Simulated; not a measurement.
# Pt (fcc) as a reference phase

Aim: the relaxed structure and energy per atom of Pt (fcc), a reference for formation energies.

Calculated with an electronic-structure code; plane-wave PAW DFT, LDA; relaxation of a reference phase for chemical potentials; PAW set soft_1.

## 1. Starting point

The structure is cubic, space group Fm-3m (No. 225). Conventional cell: a = 3.923 Å, b = 3.923 Å, c = 3.923 Å, α = 90.00°, β = 90.00°, γ = 90.00°. Pt has 12 Pt at 2.77 Å nearest.

## 2. Reference phase

Cell and atoms are relaxed together, until forces and stress fall under their thresholds.

File lda/input.yaml:

```yaml
crystal:
  lattice:
    - [0.0, 1.96155, 1.96155]
    - [1.96155, 0.0, 1.96155]
    - [1.96155, 1.96155, 0.0]
  atoms:
    - { symbol: Pt, position: [0.0, 0.0, 0.0] }
basis:
  ecutwfc: 420
  xc_grid: 2
hamiltonian:
  xc: lda
  pseudopotentials: { kind: paw, paw: { folder: soft_1 }, xc_functional: pbe }
kpoints:
  mp_grid: { grid: [17, 17, 17] }
scf:
  occupations: { method: fermi_dirac, width: 0.05 }
  max_iter: 150
output:
  forces: true
  stress: true
relax:
  f_tol: 0.01
  max_steps: 60
  cell: {}
checkpoint:
  write: "../lda.run"
  compress: false
  write_wavefunctions: false
  write_every: 100000
```

On the command line:

```sh
$ dft run input.yaml --threads 2 --pin off --max-ram 7536MiB --backend cpu --events-out ev --progress --plain --runs-dir out
```

Numbers of over 12 decimals in the logs are rounded to 6 here.

Output:

```text
[... repeated set-up lines and file paths are left out, and long positions are rounded to six places ...]
Engine: dft, aarch64-unknown-linux-gnu
Pseudopotentials: kind: paw
Pseudopotential: Pt, paw, valence charge 18, recommended cutoff 420 eV (normal), soft_1/Pt.paw
Functional definition: SPW92
  exchange = slater_x
  correlation = pw_c
Crystal: 1 atoms, lattice volume = 15.095 Å³
Basis set: ecut = 420 eV, 283 PW (Γ), exchange–correlation on 40×40×40 points (8 copies of the dense FFT grid, shifted against one another)
Bands: 13, of which v1, the nominal top of the filled ones, is band 9 counted from 1 (8 counted from 0)
Symmetry: 48 space group operations
Space group: Fm-3m (ITA 225), of the structure as read, at distance tolerance 2.5e-5 Å
k-points: 165 of 4913
Non-local potential: Pt, projectors of the file, l = 0: 3, l = 1: 2, l = 2: 2, l = 3: 1
PAW form: soft (Blöchl's): semilocal exchange-correlation on the pseudo side does not see the compensation charge
PAW frozen core: Pt, regenerated for the run's functional, and the local potential with it (the file was generated under x = pbe(κ = 0.804, μ = 0.219515), c = pbe(β = 0.066725))
PAW one-centre angular grid: Pt, 590 points (default); XC on 64 Gauss nodes
Initial density: superposition of atomic densities (chi_scale 0.1, normalization cell)
Initial wavefunctions: pseudopotential atomic-orbital guess
Functional: x = slater, c = lda
SCF iter   1: F=—  HF=-12246.705971 eV  |F-HF|=—  |Δ(HF+E_count)|=         —  Δρ=9.29e-2  dr2=1.22e0  ethr=3.10e-3  ⟨swp⟩=4.9  Hψ=11115  notcnv=0
preconditioner: auto → none  [metal: Δε(μ)=0.017 eV  Ē_g=13.915 eV  σ=0.050 eV  W_gap=0.08  n_scr=8 (ndim 8)  ℏωp=30.2 eV  f_vac=0.000  D(μ)=1.81/eV (n_scr^D=26)  sad-step TF]
SCF iter   2: F=—  HF=-12246.353572 eV  |F-HF|=—  |Δ(HF+E_count)|=   3.52e-1  Δρ=4.20e-2  dr2=2.32e-1  ethr=3.10e-3  ⟨swp⟩=2.2  Hψ=4221  notcnv=0  defer=1
SCF iter   3: F=—  HF=-12246.278706 eV  |F-HF|=—  |Δ(HF+E_count)|=   7.49e-2  Δρ=4.72e-3  dr2=1.21e-3  ethr=1.29e-3  ⟨swp⟩=2.1  Hψ=3543  notcnv=0
SCF iter   4: F=—  HF=-12246.279480 eV  |F-HF|=—  |Δ(HF+E_count)|=   7.74e-4  Δρ=1.12e-4  dr2=4.74e-7  ethr=6.72e-6  ⟨swp⟩=2.2  Hψ=3712  notcnv=0
SCF iter   5: F=—  HF=-12246.279491 eV  |F-HF|=—  |Δ(HF+E_count)|=   1.12e-5  Δρ=7.84e-5  dr2=7.97e-7  ethr=5.56e-10  ⟨swp⟩=5.0  Hψ=7922  notcnv=0
SCF iter   6: F=-12246.279491 eV  HF=-12246.279491 eV  |F-HF|=4.02e-9  |Δ(HF+E_count)|=   2.61e-7  Δρ=5.78e-6  dr2=4.66e-9  ethr=5.56e-10  ⟨swp⟩=2.9  Hψ=7995  notcnv=0
SCF 1 converged in 6 iterations: F = -12246.279491 eV  dr2 = 4.66e-9
  greatest PAW one-centre occupation: 1.000 electrons in one spin orbital (limit 2), on the Pt atom at site 0 (counted from 0), in its partial waves of l = 0
relax step   1: F+E_penalty+E_count = -12246.27949123 eV  Δ(F+E_penalty+E_count) = +0.000e0 eV  max|allowed force component| = 0.000e0 eV/Å  Δτ_max = 0.0000 Å  P = -6.520 GPa  Ω = 15.095 Å³  (6 SCF iters, dr2 threshold 1.00e-7 eV, accepted)
[... the SCF cycles and remarks between the steps are left out from here to the last step ...]
relax step   2: F+E_penalty+E_count = -12246.26016751 eV  Δ(F+E_penalty+E_count) = +1.932e-2 eV  max|allowed force component| = 0.000e0 eV/Å  Δτ_max = 0.0000 Å  P = +14.572 GPa  Ω = 14.145 Å³  energy of the carried Pulay correction = +2.982e-4 eV  (5 SCF iters, dr2 threshold 1.00e-7 eV, rejected (line search))
relax step   3: F+E_penalty+E_count = -12246.28655156 eV  Δ(F+E_penalty+E_count) = -7.060e-3 eV  max|allowed force component| = 0.000e0 eV/Å  Δτ_max = 0.0000 Å  P = -0.622 GPa  Ω = 14.788 Å³  energy of the carried Pulay correction = +9.429e-5 eV  (6 SCF iters, accepted)
relax step   4: F+E_penalty+E_count = -12246.28661989 eV  Δ(F+E_penalty+E_count) = -6.833e-5 eV  max|allowed force component| = 0.000e0 eV/Å  Δτ_max = 0.0000 Å  P = +0.033 GPa  Ω = 14.756 Å³  energy of the carried Pulay correction = +1.041e-4 eV  (3 SCF iters, dr2 threshold 1.00e-7 eV, accepted)
Initial wavefunctions: pseudopotential atomic-orbital guess (no wavefunctions were taken with the density)
iter 1 solved again at ethr=3.19e-8 eV; its pass at ethr=3.10e-3 eV (dr2=5.74e-6 eV) is discarded
SCF iter   1: F=—  HF=-12246.286501 eV  |F-HF|=—  |Δ(HF+E_count)|=         —  Δρ=5.65e-5  dr2=1.01e-7  ethr=3.19e-8  ⟨swp⟩=2.9  Hψ=17141  notcnv=0
SCF iter   2: F=—  HF=-12246.286502 eV  |F-HF|=—  |Δ(HF+E_count)|=   1.51e-6  Δρ=2.56e-5  dr2=1.87e-8  ethr=5.61e-10  ⟨swp⟩=1.1  Hψ=2172  notcnv=0
SCF iter   3: F=—  HF=-12246.286502 eV  |F-HF|=—  |Δ(HF+E_count)|=  9.77e-10  Δρ=2.57e-6  dr2=6.65e-10  ethr=1.04e-10  ⟨swp⟩=3.0  Hψ=3651  notcnv=0
SCF iter   4: F=—  HF=-12246.286502 eV  |F-HF|=—  |Δ(HF+E_count)|=  2.15e-10  Δρ=7.45e-7  dr2=1.43e-11  ethr=3.69e-12  ⟨swp⟩=2.0  Hψ=2974  notcnv=0
SCF iter   5: F=-12246.286502 eV  HF=-12246.286502 eV  |F-HF|=3.64e-12  |Δ(HF+E_count)|=  9.09e-12  Δρ=7.51e-8  dr2=2.15e-13  ethr=1.00e-12  ⟨swp⟩=4.1  Hψ=7294  notcnv=0
SCF 5 converged in 5 iterations: F = -12246.286502 eV  dr2 = 2.15e-13
relax step   5: F+E_penalty+E_count = -12246.28650213 eV  Δ(F+E_penalty+E_count) = +1.178e-4 eV  max|allowed force component| = 0.000e0 eV/Å  Δτ_max = 0.0000 Å  P = +0.042 GPa  Ω = 14.756 Å³  stress off target by 4.18e-2 GPa  SCF on the basis re-selected at this cell (its energy is not comparable with the rows above)  (5 SCF iters)
basis re-selected at this cell: Δ(F+E_penalty+E_count) = +1.178e-4 eV, ΔP = +0.009 GPa vs the last step (what re-selecting the basis moved, of the pressure what is left beyond the Pulay correction that the steps carried, after the strain that the cell walked [...]
SCF converged after 5 iterations
Free energy (F): -12246.286502 eV
Harris-Foulkes:  -12246.286502 eV  (|F-HF|=3.64e-12)
Internal energy: -12246.272184 eV  (E = F + TS)
E sigma→0 (E₀):  -12246.279343 eV
Entropy (-TS):   -0.014318 eV (-14.318 meV/atom)
Fermi energy:    23.715520 eV
--- Per-component energies (eV) ---
  E_band       = -125.217332
  E_kinetic    = 598.080782
  E_local      = -1402.354628  (includes V_loc(G=0)·N_el)
  E_nonlocal   = 211.102436
  E_hartree    = 531.846362
  E_xc         = -231.555497
  E_vxc        = -271.801316  (∫ρ·V_xc dr)
  E_paw        = -9206.926022  (= ΣΔE_a)
  E_vpaw       = -323.938480  (= ΣTr[D̂ρ^β])
  E_aug_tail   = 0.001163  (compensation charges beyond the density's cutoff)
  E_ewald      = -2746.930686
  E_core_change = 0.463908  (= ΣΔE_core)
  E_smearing   = -0.014318  (= −TS)
  E_closure    = 0.000000  (closes the sum)
  Σ components = -12246.286502   (vs F -12246.286502, Δ=0.00e0)
--- Forces (eV/Å), atoms counted from 1 ---
  atom   1  Pt    -0.00000000     0.00000000    -0.00000000
  max |Σ_I F_I| component: 5.34e-32 eV/Å
--- Stress (GPa, compression-positive) ---
        0.041790      -0.000000      -0.000000
       -0.000000       0.041790       0.000000
       -0.000000      -0.000000       0.041790
  P = ⅓ Tr σ = 0.0418 GPa (0.418 kbar)
--- Relaxed structure (4 steps of the walk, 3 accepted, 1 SCFs on fresh bases) ---
  F+E_penalty+E_count = -12246.28650213 eV   max|allowed force component| = 0.000e0 eV/Å   (the final SCF, on the basis selected at the relaxed cell)
  cell:  # Å, volume = 14.7563 Å³
    - [0, 1.946773, 1.946773]
    - [1.946773, 0, 1.946773]
    - [1.946773, 1.946773, 0]
  atoms:
    - { symbol: Pt, position: [0.0, 0.0, 0.0] }
```

It took 7.6 s on 2 threads of Arm Neoverse V2, shared host; peak memory 0.29 GiB.

The steps of the relaxation:

| step | energy less that of the first step (eV) | largest force component (eV/Å) | pressure (GPa) | volume (Å³) |
| --- | --- | --- | --- | --- |
| 1 | 0.0000 | 0.0000 | -6.52 | 15.09 |
| 2 | 0.0193 | 0.0000 | 14.57 | 14.15 |
| 3 | -0.0071 | 0.0000 | -0.62 | 14.79 |
| 4 | -0.0071 | 0.0000 | 0.03 | 14.76 |
| 5* | -0.0070 | 0.0000 | 0.04 | 14.76 |

Relaxation steps marked * repeat the geometry before them on a plane-wave basis chosen anew for their cell, so energy and pressure can jump there. Relaxation step 2 was tried and not accepted.

| conventional cell, symmetrised | before | after | change |
| --- | --- | --- | --- |
| a (Å) | 3.923 | 3.894 | -0.8 % |
| b (Å) | 3.923 | 3.894 | -0.8 % |
| c (Å) | 3.923 | 3.894 | -0.8 % |
| volume (Å³/atom) | 15.09 | 14.76 | -2.2 % |

Final coordinates:

```xyz
1
Lattice="0.0000 1.9468 1.9468 1.9468 0.0000 1.9468 1.9468 1.9468 0.0000" Properties=species:S:1:pos:R:3 pbc="T T T"
Pt    0.0000    0.0000    0.0000
```

Numbers from this step:

```yaml
energy_per_atom_on_the_program_s_zero: -12246.2793 eV
```

The relaxation ends with a pressure of 0.04 GPa.

## 3. Results

* volume per atom, start and end: 15.09 and 14.76 Å³
* cell vectors at the end, lengths: 2.753, 2.753, 2.753 Å

In words: The cell shrank by 2.2 % in volume. The energy per atom is on the program's own zero and has a meaning only in differences between runs alike.

[Logs are printed without paths, hosts, clocks, repeated set-up lines and the standing remarks that a program may print on its own settings, such as how far it seeks lower states.]

[Elemental Th, Pa, Ac and Ra were run at their measured lattice, without relaxation.]

[Hosts, paths, dates, database ids (printed as entryN), source tags and the programs' standing remarks are cut or masked in the printed files.]
